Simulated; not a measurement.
# NiAgO2: parallel and opposed starts

Wanted: the moments of NiAgO2 and the energy of each order that was tried.

Method: PBE with U = 6 eV on Ni d; plane-wave spin-polarised DFT, collinear, default PAW files, self-consistent single point.

**1. Set-up**

It takes space group P6_3/mmc (No. 194, hexagonal). Conventional cell: a = 2.999 Å, b = 2.999 Å, c = 12.315 Å, α = 90.00°, β = 90.00°, γ = 120.00°. Ni has 6 O at 2.00 Å nearest. Nearest to Ag lie 2 O at 2.07 Å. O has 3 Ni at 2.00 Å and 1 Ag at 2.07 Å nearest. Farther neighbours and most contacts between anions are not listed.

**2. Order 1, typed as ferro ++**

The first start has every moment pointing the same way.

input.yaml reads:

```yaml
crystal:
  lattice:
    - [2.9991629743, 0.0, 0.0]
    - [-1.4995814871, 2.5973513258, 0.0]
    - [0.0, 0.0, 12.315127]
  atoms:
    - { symbol: Ni, position: [0.0, 0.0, 0.5], spin: 2.0 }
    - { symbol: Ni, position: [0.0, 0.0, 0.0], spin: 2.0 }
    - { symbol: Ag, position: [0.66666667, 0.33333333, 0.75] }
    - { symbol: Ag, position: [0.33333333, 0.66666667, 0.25] }
    - { symbol: O, position: [0.33333333, 0.66666667, 0.418062] }
    - { symbol: O, position: [0.66666667, 0.33333333, 0.918062] }
    - { symbol: O, position: [0.66666667, 0.33333333, 0.581938] }
    - { symbol: O, position: [0.33333333, 0.66666667, 0.081938] }
magnetization:
  spin_polarized: true
kpoints:
  mp_grid: { grid: [10, 10, 2] }
hamiltonian:
  xc: pbe
  hubbard:
    sites: [{ species: Ni, l: d, u_eff: 6.0 }]
    projectors: ortho-atomic
scf:
  occupations: { method: fermi_dirac, width: 0.02 }
checkpoint:
  write: ground.run
  compress: false
  write_wavefunctions: false
  write_every: 100000
```

Command:

```sh
dft run input.yaml --threads 4 --pin off --max-ram 8192MiB --backend cpu --events-out ev --progress --plain --runs-dir out
```

Numbers of over 12 decimals in the logs are rounded to 6 here.

The log of the run:

```text
Engine: dft, aarch64-unknown-linux-gnu
Pseudopotentials: kind: paw
Pseudopotential: Ni, paw, valence charge 18, recommended cutoff 420 eV (normal), Ni.paw
Pseudopotential: Ag, paw, valence charge 19, recommended cutoff 420 eV (normal), Ag.paw
Pseudopotential: O, paw, valence charge 6, recommended cutoff 420 eV (normal), O.paw
Functional definition: PBE
  parameter kappa = 0.804
  parameter beta = 0.066725
  exchange = pbe_x(kappa = kappa, mu = beta*pi^2/3)
  correlation = pbe_c(beta = beta)
Crystal: 8 atoms, lattice volume = 95.933 Å³
Basis set: ecut = 420 eV, 1817 PW (Γ)
Bands: 62, of which v1, the nominal top of the filled ones, is band 49 counted from 1 (48 counted from 0)
Symmetry: 24 space group operations
Space group: P63/mmc (ITA 194), of the structure as read, at distance tolerance 4.6e-5 Å
Magnetic group: BNS 194.263 (UNI 1493), of the structure as read, at distance tolerance 4.6e-5 Å
k-points: 28 of 200
Non-local potential: Ni, projectors of the file, l = 0: 3, l = 1: 2, l = 2: 3, l = 3: 1
Non-local potential: Ag, projectors of the file, l = 0: 3, l = 1: 2, l = 2: 2, l = 3: 1
Non-local potential: O, projectors of the file, l = 0: 2, l = 1: 2, l = 2: 1
PAW form: soft (Blöchl's): semilocal exchange-correlation on the pseudo side does not see the compensation charge
PAW one-centre angular grid: Ni, 590 points (default); XC on 64 Gauss nodes
PAW one-centre angular grid: Ag, 590 points (default); XC on 64 Gauss nodes
PAW one-centre angular grid: O, 110 points (default); XC on 64 Gauss nodes
Initial density: superposition of atomic densities (chi_scale 0.1, normalization cell, long waves kept (reshape's long-wave potential 0.63 eV rms))
Starting moments: Σ|m| = 4 μB on 2 of 8 sites
Initial wavefunctions: pseudopotential atomic-orbital guess
Functional: x = pbe(κ = 0.804, μ = 0.219515), c = pbe(β = 0.066725)
SCF iter   1: F=—  HF=-29122.765018 eV  |F-HF|=—  |Δ(HF+E_count)|=         —  Δρ=2.14e-1 (↑6.29e-2 ↓2.14e-1)  dr2=5.16e1  dr2_m=7.26e0  M=1.593 μB ∫|m|=1.625 μB  β_m=0.30  ethr=3.10e-3  ⟨swp⟩=5.9  Hψ=11639  notcnv=0  defer=12
preconditioner: auto → Kerker (q_TF=auto, 2.738 Å⁻¹)  [metal: Δε(μ)=0.021 eV  Ē_g=12.866 eV  σ=0.020 eV  W_gap=0.24  n_scr=40 (ndim 8)  ℏωp=30.8 eV  f_vac=0.002  D(μ)=5.04/eV (n_scr^D=54)]
spin=Collinear: Kerker preconditioning applied to the charge; magnetization (m = ρ↑ − ρ↓) channel mixes plain (no charge-response kernel on spin).
SCF iter   2: F=—  HF=-29118.114165 eV  |F-HF|=—  |Δ(HF+E_count)|=    4.65e0  Δρ=5.04e-2 (↑5.04e-2 ↓4.66e-2)  dr2=3.64e0  dr2_m=4.59e-1  M=2.337 μB ∫|m|=2.602 μB  β_m=0.30  ethr=3.10e-3  ⟨swp⟩=3.1  Hψ=7549  notcnv=0  defer=375
SCF iter   3: F=—  HF=-29118.876699 eV  |F-HF|=—  |Δ(HF+E_count)|=   7.63e-1  Δρ=3.68e-2 (↑2.37e-2 ↓3.68e-2)  dr2=1.13e0  dr2_m=3.89e-1  M=2.000 μB ∫|m|=2.570 μB  β_m=0.30  ethr=3.10e-3  ⟨swp⟩=2.4  Hψ=5478  notcnv=0  defer=363
SCF iter   4: F=—  HF=-29119.581809 eV  |F-HF|=—  |Δ(HF+E_count)|=   7.05e-1  Δρ=2.05e-2 (↑1.06e-2 ↓2.05e-2)  dr2=3.53e-1  dr2_m=1.51e-1  M=2.000 μB ∫|m|=2.806 μB  β_m=1.00  ethr=1.15e-3  ⟨swp⟩=2.5  Hψ=5503  notcnv=0  defer=363
SCF iter   5: F=—  HF=-29120.078585 eV  |F-HF|=—  |Δ(HF+E_count)|=   4.97e-1  Δρ=1.60e-2 (↑5.78e-3 ↓1.60e-2)  dr2=5.84e-1  dr2_m=3.42e-2  M=2.000 μB ∫|m|=3.090 μB  β_m=1.00  ethr=3.60e-4  ⟨swp⟩=2.3  Hψ=6188  notcnv=0  defer=366
SCF iter   6: F=—  HF=-29120.346695 eV  |F-HF|=—  |Δ(HF+E_count)|=   2.68e-1  Δρ=6.92e-3 (↑6.92e-3 ↓6.70e-3)  dr2=1.34e-1  dr2_m=1.37e-2  M=2.000 μB ∫|m|=3.265 μB  β_m=1.00  ethr=3.60e-4  ⟨swp⟩=2.4  Hψ=5025  notcnv=0  defer=360
SCF iter   7: F=—  HF=-29120.499142 eV  |F-HF|=—  |Δ(HF+E_count)|=   1.52e-1  Δρ=1.15e-2 (↑1.15e-2 ↓9.42e-3)  dr2=2.90e-1  dr2_m=2.83e-3  M=2.000 μB ∫|m|=3.308 μB  β_m=1.00  ethr=1.37e-4  ⟨swp⟩=2.8  Hψ=6018  notcnv=0  defer=356
SCF iter   8: F=—  HF=-29120.575483 eV  |F-HF|=—  |Δ(HF+E_count)|=   7.63e-2  Δρ=6.35e-3 (↑6.35e-3 ↓1.90e-3)  dr2=2.27e-2  dr2_m=1.01e-2  M=2.000 μB ∫|m|=3.440 μB  β_m=1.00  ethr=1.37e-4  ⟨swp⟩=2.3  Hψ=4026  notcnv=0  defer=355
SCF iter   9: F=—  HF=-29120.641798 eV  |F-HF|=—  |Δ(HF+E_count)|=   6.63e-2  Δρ=4.50e-3 (↑1.21e-3 ↓4.50e-3)  dr2=1.94e-2  dr2_m=4.55e-3  M=2.000 μB ∫|m|=3.548 μB  β_m=1.00  ethr=2.31e-5  ⟨swp⟩=2.3  Hψ=5059  notcnv=0  defer=355
SCF iter  10: F=—  HF=-29120.685242 eV  |F-HF|=—  |Δ(HF+E_count)|=   4.34e-2  Δρ=3.66e-3 (↑5.80e-4 ↓3.66e-3)  dr2=1.07e-2  dr2_m=2.74e-3  M=2.000 μB ∫|m|=3.634 μB  β_m=0.30  ethr=1.98e-5  ⟨swp⟩=2.0  Hψ=4867  notcnv=0  defer=355
[...]
spin-set hold released at iteration 10 (site moments contracting): the magnetisation degrees of freedom join the quasi-Newton model from the next iteration; the mixer history was flushed
[...]
SCF iter  15: F=—  HF=-29120.778983 eV  |F-HF|=—  |Δ(HF+E_count)|=   5.71e-5  Δρ=2.13e-4 (↑2.13e-4 ↓1.86e-4)  dr2=1.14e-4  dr2_m=4.50e-6  M=2.000 μB ∫|m|=3.967 μB  β_m=0.77  ethr=3.31e-7  ⟨swp⟩=2.1  Hψ=5137  notcnv=0  defer=345
SCF iter  16: F=—  HF=-29120.778974 eV  |F-HF|=—  |Δ(HF+E_count)|=   8.98e-6  Δρ=8.13e-5 (↑4.65e-5 ↓8.13e-5)  dr2=1.05e-5  dr2_m=1.26e-6  M=2.000 μB ∫|m|=3.969 μB  β_m=0.88  ethr=1.17e-7  ⟨swp⟩=2.3  Hψ=4794  notcnv=0  defer=345
SCF iter  17: F=—  HF=-29120.778982 eV  |F-HF|=—  |Δ(HF+E_count)|=   7.98e-6  Δρ=6.51e-5 (↑6.51e-5 ↓5.46e-5)  dr2=1.10e-5  dr2_m=7.20e-7  M=2.000 μB ∫|m|=3.970 μB  β_m=0.94  ethr=1.07e-8  ⟨swp⟩=2.2  Hψ=4996  notcnv=0  defer=345
SCF iter  18: F=—  HF=-29120.778984 eV  |F-HF|=—  |Δ(HF+E_count)|=   1.91e-6  Δρ=2.41e-5 (↑1.23e-5 ↓2.41e-5)  dr2=6.17e-7  dr2_m=1.11e-7  M=2.000 μB ∫|m|=3.970 μB  β_m=0.90  ethr=1.07e-8  ⟨swp⟩=2.1  Hψ=4514  notcnv=0  defer=345
SCF iter  19: F=—  HF=-29120.778985 eV  |F-HF|=—  |Δ(HF+E_count)|=   1.41e-7  Δρ=1.37e-5 (↑1.37e-5 ↓1.17e-5)  dr2=3.06e-7  dr2_m=3.22e-8  M=2.000 μB ∫|m|=3.969 μB  β_m=0.95  ethr=6.30e-10  ⟨swp⟩=2.1  Hψ=5799  notcnv=0  defer=345
iter 20 met the thresholds in force, and the SCF goes on: an eigenvalue changes by 0.73 meV, over its tolerance of 0.50 meV (output.eigenvalues, Limitations)
SCF iter  20: F=-29120.778985 eV  HF=-29120.778985 eV  |F-HF|=1.92e-8  |Δ(HF+E_count)|=   2.51e-8  Δρ=3.46e-6 (↑3.07e-6 ↓3.46e-6)  dr2=3.50e-8  dr2_m=3.71e-9  M=2.000 μB ∫|m|=3.969 μB  β_m=0.97  ethr=1.02e-10  ⟨swp⟩=1.9  Hψ=9224  notcnv=0
SCF iter  21: F=-29120.778985 eV  HF=-29120.778985 eV  |F-HF|=6.44e-10  |Δ(HF+E_count)|=   9.45e-9  Δρ=8.76e-7 (↑6.44e-7 ↓8.76e-7)  dr2=2.14e-9  dr2_m=1.67e-10  M=2.000 μB ∫|m|=3.969 μB  ethr=3.58e-11  ⟨swp⟩=1.5  Hψ=8796  notcnv=0
SCF 1 converged in 21 iterations: F = -29120.778985 eV  dr2 = 2.14e-9
  greatest PAW one-centre occupation: 1.001 electrons in one spin orbital (limit 2), on the Ni atom at site 1 (counted from 0), in its partial waves of l = 1
Symmetry: 8 space group operations
k-points: 62 of 200
Initial density: read from a saved state, or passed on in memory by an earlier SCF of this step, an earlier step, the calling program or the single point that the run made first
Starting moments: Σ|m| = 4 μB on 2 of 8 sites; this step starts from the density that it was given
Initial wavefunctions: those read from a saved state, or passed on in memory by an earlier step or the calling program
iter 1 solved again at ethr=2.18e-12 eV; its pass at ethr=1.02e-6 eV (dr2=2.14e-9 eV) is discarded
SCF iter   1: F=—  HF=-29120.778985 eV  |F-HF|=—  |Δ(HF+E_count)|=         —  Δρ=8.74e-7 (↑6.43e-7 ↓8.74e-7)  dr2=2.14e-9  dr2_m=1.67e-10  M=2.000 μB ∫|m|=3.969 μB  ethr=2.18e-12  ⟨swp⟩=1.0  Hψ=34224  notcnv=0
preconditioner: auto → Kerker (q_TF=auto, 2.738 Å⁻¹)  [metal: Δε(μ)=0.011 eV  Ē_g=12.964 eV  σ=0.020 eV  W_gap=0.13  n_scr=40 (ndim 8)  ℏωp=30.8 eV  f_vac=0.027  D(μ)=5.77/eV (n_scr^D=66)]
spin=Collinear: Kerker preconditioning applied to the charge; magnetization (m = ρ↑ − ρ↓) channel mixes plain (no charge-response kernel on spin).
an SCF along what the orbitals of the run's state read of its open shells (or to have them read: on a GPU, or by another smearing), with 16 of the crystal's symmetry operations given up (62 k-points in place of 28), reached no lower state that the run goes on to. This is no proof of a minimum
SCF converged after 21 iterations
an eigenvalue changed by more than its tolerance at an iteration that met the thresholds in force, so the SCF went on 1 time: the last check found none over its tolerance
Magnetization: 2.0000 μB (50.0000 up, 48.0000 down)
Absolute magnetization: 3.9673 μB (∫|ρ↑−ρ↓|, with the PAW one-centre terms)
Spin contamination: 0.8930 ħ² per cell (⟨S²⟩ above its minimum at these occupations)
Per-site moments (μB) at R_I (Å): [(1.407747, 0.826706), (1.407747, 0.826706), (-0.110321, 0.853753), (-0.110321, 0.853753), (-0.168398, 0.826706), (-0.168398, 0.826706), (-0.168398, 0.826706), (-0.168398, 0.826706)]
Free energy (F): -29120.778985 eV
Harris-Foulkes:  -29120.778985 eV  (|F-HF|=6.44e-10)
Internal energy: -29120.772137 eV  (E = F + TS)
E sigma→0 (E₀):  -29120.775561 eV
Entropy (-TS):   -0.006847 eV (-0.856 meV/atom)
Fermi energy:    11.308405 eV
--- Per-component energies (eV) ---
  E_band       = -1450.998561
  E_kinetic    = 2295.072234
  E_local      = -14858.708330  (includes V_loc(G=0)·N_el)
  E_nonlocal   = 1626.924178
  E_hartree    = 6291.968356
  E_xc         = -826.573514
  E_vxc        = -1054.555882  (∫ρ·V_xc dr)
  E_hubbard    = 2.990257  (on-site DFT+U / exact-exchange correction)
  E_vhub       = -43.603568  (the Hubbard potential's part of the band-sum identity)
  E_paw        = -11688.125712  (= ΣΔE_a)
  E_vpaw       = -2000.073086  (= ΣTr[D̂ρ^β])
  E_aug_tail   = 0.011725  (compensation charges beyond the density's cutoff)
  E_ewald      = -11964.331331
  E_smearing   = -0.006847  (= −TS)
  E_closure    = -0.000000  (closes the sum)
  Σ components = -29120.778985   (vs F -29120.778985, Δ=0.00e0)
Occupation matrices written to <dir>
```

The job ended after 27 s (4 threads of Arm Neoverse V1, shared host; peak memory 1.5 GiB; 1.7 min of CPU time).

In the SCF lines HF is the Harris–Foulkes energy and dr2 the Hartree energy of the density residual, in eV; the loop may stop once dr2 is under the threshold and the program's other checks hold. Hψ counts applications of the Hamiltonian.

Site moment by atom:

| atom | site moment (μB) |
| --- | --- |
| Ni1 | 1.41 |
| Ni2 | 1.41 |
| Ag3 | -0.11 |
| Ag4 | -0.11 |
| O5 | -0.17 |
| O6 | -0.17 |
| O7 | -0.17 |
| O8 | -0.17 |

The run ends ferromagnetic, with moments up to 1.41 μB.

**3. Start 2: antiferro q=(0,1/2,0) +−+−**

Wavevectors q are in fractions of the reciprocal vectors of the first cell as typed.

Opposed moments come next; the k mesh has the same density, so that energies compare.

To compare like with like, the orbital state of the lowest run so far is carried over.

The cell is doubled to 16 atoms to hold this order.

input.yaml reads:

```yaml
crystal:
  lattice:
    - [2.9991629743, 0.0, 0.0]
    - [-2.9991629742, 5.1947026516, 0.0]
    - [0.0, 0.0, 12.315127]
  atoms:
    - { symbol: Ni, position: [0.0, 0.0, 0.5], spin: 2.0 }
    - { symbol: Ni, position: [0.0, 0.5, 0.5], spin: -2.0 }
    - { symbol: Ni, position: [0.0, 0.0, 0.0], spin: 2.0 }
    - { symbol: Ni, position: [0.0, 0.5, 0.0], spin: -2.0 }
    - { symbol: Ag, position: [0.66666667, 0.166666665, 0.75] }
    - { symbol: Ag, position: [0.66666667, 0.666666665, 0.75] }
    - { symbol: Ag, position: [0.33333333, 0.333333335, 0.25] }
    - { symbol: Ag, position: [0.33333333, 0.833333335, 0.25] }
    - { symbol: O, position: [0.33333333, 0.333333335, 0.418062] }
    - { symbol: O, position: [0.33333333, 0.833333335, 0.418062] }
    - { symbol: O, position: [0.66666667, 0.166666665, 0.918062] }
    - { symbol: O, position: [0.66666667, 0.666666665, 0.918062] }
    - { symbol: O, position: [0.66666667, 0.166666665, 0.581938] }
    - { symbol: O, position: [0.66666667, 0.666666665, 0.581938] }
    - { symbol: O, position: [0.33333333, 0.333333335, 0.081938] }
    - { symbol: O, position: [0.33333333, 0.833333335, 0.081938] }
magnetization:
  spin_polarized: true
kpoints:
  mp_grid: { grid: [10, 5, 2] }
hamiltonian:
  xc: pbe
  hubbard:
    occupation_matrices:
      a0_more:
        matrix:
          - [0.996, 0.0, 0.0, 0.0, 0.0]
          - [0.0, 0.9543, 0.0, 0.0, 0.0328]
          - [0.0, 0.0, 0.9543, 0.0328, 0.0]
          - [0.0, 0.0, 0.0328, 0.9683, 0.0]
          - [0.0, 0.0328, 0.0, 0.0, 0.9683]
      a0_less:
        matrix:
          - [0.9957, 0.0, 0.0, 0.0, 0.0]
          - [0.0, 0.5005, 0.0, 0.0, 0.3753]
          - [0.0, 0.0, 0.5005, 0.3753, 0.0]
          - [0.0, 0.0, 0.3753, 0.713, 0.0]
          - [0.0, 0.3753, 0.0, 0.0, 0.713]
      a1_more:
        matrix:
          - [0.996, 0.0, 0.0, 0.0, 0.0]
          - [0.0, 0.9543, 0.0, 0.0, -0.0328]
          - [0.0, 0.0, 0.9543, -0.0328, 0.0]
          - [0.0, 0.0, -0.0328, 0.9683, 0.0]
          - [0.0, -0.0328, 0.0, 0.0, 0.9683]
      a1_less:
        matrix:
          - [0.9957, 0.0, 0.0, 0.0, 0.0]
          - [0.0, 0.5005, 0.0, 0.0, -0.3753]
          - [0.0, 0.0, 0.5005, -0.3753, 0.0]
          - [0.0, 0.0, -0.3753, 0.713, 0.0]
          - [0.0, -0.3753, 0.0, 0.0, 0.713]
    sites:
      - { site: 0, l: d, u_eff: 6.0, starting_ns: [{ spin: up, occupation_matrix: a0_more }, { spin: down, occupation_matrix: a0_less }] }
      - { site: 1, l: d, u_eff: 6.0, starting_ns: [{ spin: up, occupation_matrix: a0_less }, { spin: down, occupation_matrix: a0_more }] }
      - { site: 2, l: d, u_eff: 6.0, starting_ns: [{ spin: up, occupation_matrix: a1_more }, { spin: down, occupation_matrix: a1_less }] }
      - { site: 3, l: d, u_eff: 6.0, starting_ns: [{ spin: up, occupation_matrix: a1_less }, { spin: down, occupation_matrix: a1_more }] }
    projectors: ortho-atomic
scf:
  occupations: { method: fermi_dirac, width: 0.02 }
  lower_state_search: "off"
checkpoint:
  write: ground.run
  compress: false
  write_wavefunctions: false
  write_every: 100000
```

The log of the run:

```text
[...]
Crystal: 16 atoms, lattice volume = 191.867 Å³
Basis set: ecut = 420 eV, 3695 PW (Γ)
Bands: 123, of which v1, the nominal top of the filled ones, is band 98 counted from 1 (97 counted from 0)
Symmetry: 8 space group operations
[...]
k-points: 36 of 100
[...]
Starting moments: Σ|m| = 8 μB on 4 of 16 sites
Starting magnetic order: antiferromagnet; a translation exchanges its spin sublattices: spin-degenerate at every k-point
[...]
the translation (0, 0.5, 0) carries every atom to within crystal.symmetry.tolerance of an atom of its element with the starting moment reversed, but both spin channels are solved: the dense FFT box has an odd point count along it
SCF iter   1: F=—  HF=-58246.958948 eV  |F-HF|=—  |Δ(HF+E_count)|=         —  Δρ=1.09e-1 (↑1.09e-1 ↓1.09e-1)  dr2=5.21e1  dr2_m=5.50e0  M=-0.000 μB ∫|m|=4.688 μB  β_m=0.30  ethr=3.10e-3  ⟨swp⟩=5.2  Hψ=28228  notcnv=0  defer=193
[...]
SCF iter  16: F=-58241.380908 eV  HF=-58241.380908 eV  |F-HF|=6.51e-8  |Δ(HF+E_count)|=   6.64e-7  Δρ=5.86e-6 (↑5.55e-6 ↓5.86e-6)  dr2=9.57e-8  dr2_m=1.37e-8  M=0.000 μB ∫|m|=7.054 μB  ethr=5.10e-11  ⟨swp⟩=2.0  Hψ=24673  notcnv=0
SCF 1 converged in 16 iterations: F = -58241.380908 eV  dr2 = 9.57e-8
[...]
SCF converged after 16 iterations
Magnetization: 0.0001 μB (98.0000 up, 98.0000 down)
Absolute magnetization: 7.0923 μB (∫|ρ↑−ρ↓|, with the PAW one-centre terms)
[...]
Per-site moments (μB) at R_I (Å): [(1.416273, 0.826706), (-1.416267, 0.826706), (1.416273, 0.826706), (-1.416267, 0.826706), (-0.022092, 0.853753), (0.022088, 0.853753), (0.022088, 0.853753), (-0.022092, 0.853753), (0.047873, 0.826706), (-0.047858, 0.826706), (-0.047858, 0.826706), (0.047873, 0.826706), (-0.047858, 0.826706), (0.047873, 0.826706), (0.047873, 0.826706), (-0.047858, 0.826706)]
Free energy (F): -58241.380908 eV
[...]
Internal energy: -58241.376276 eV  (E = F + TS)
E sigma→0 (E₀):  -58241.378592 eV
Entropy (-TS):   -0.004632 eV (-0.290 meV/atom)
Fermi energy:    11.241662 eV
[...]
--- Specified on-site occupations, and those of the state reported ---
  electrons in the specified blocks: 33.0556 specified, 33.0717 found
  site 2 (l=d) ↓: largest change of an orbital's occupation 0.0097; electrons 3.4227 specified, 3.4224 found; spectral distance 0.0095
[...]
site 1 (l=d) ↑: largest change of an orbital's occupation 0.0097; electrons 3.4227 specified, 3.4224 found; spectral distance 0.0095
[...]
Occupation matrices written to <dir>
```

Run time: 43 s. Hardware: 4 threads; peak memory 1.8 GiB.

Site moment by atom:

| atom | site moment (μB) |
| --- | --- |
| Ni1 | 1.42 |
| Ni2 | -1.42 |
| Ni3 | 1.42 |
| Ni4 | -1.42 |
| Ag5 | -0.02 |
| Ag6 | 0.02 |
| Ag7 | 0.02 |
| Ag8 | -0.02 |
| O9 | 0.05 |
| O10 | -0.05 |
| O11 | -0.05 |
| O12 | 0.05 |
| O13 | -0.05 |
| O14 | 0.05 |
| O15 | 0.05 |
| O16 | -0.05 |

The run ends antiferromagnetic, with moments up to 1.42 μB, 11.1 meV an atom above the first run in free energy.

(Continued in part 2 of 2.)

[Logs and program files are shortened in this print: banners, set-up blocks, solver, clock and traceback lines can be left out without a mark of their own.]

[Logs are printed without paths, hosts, clocks, repeated set-up lines and the standing remarks that a program may print on its own settings, such as how far it seeks lower states.]

[Hosts, paths, dates, database ids (printed as entryN), source tags and the programs' standing remarks are cut or masked in the printed files.]

[Where a cell is said to come from a database of computed structures, the database is the Materials Project.]
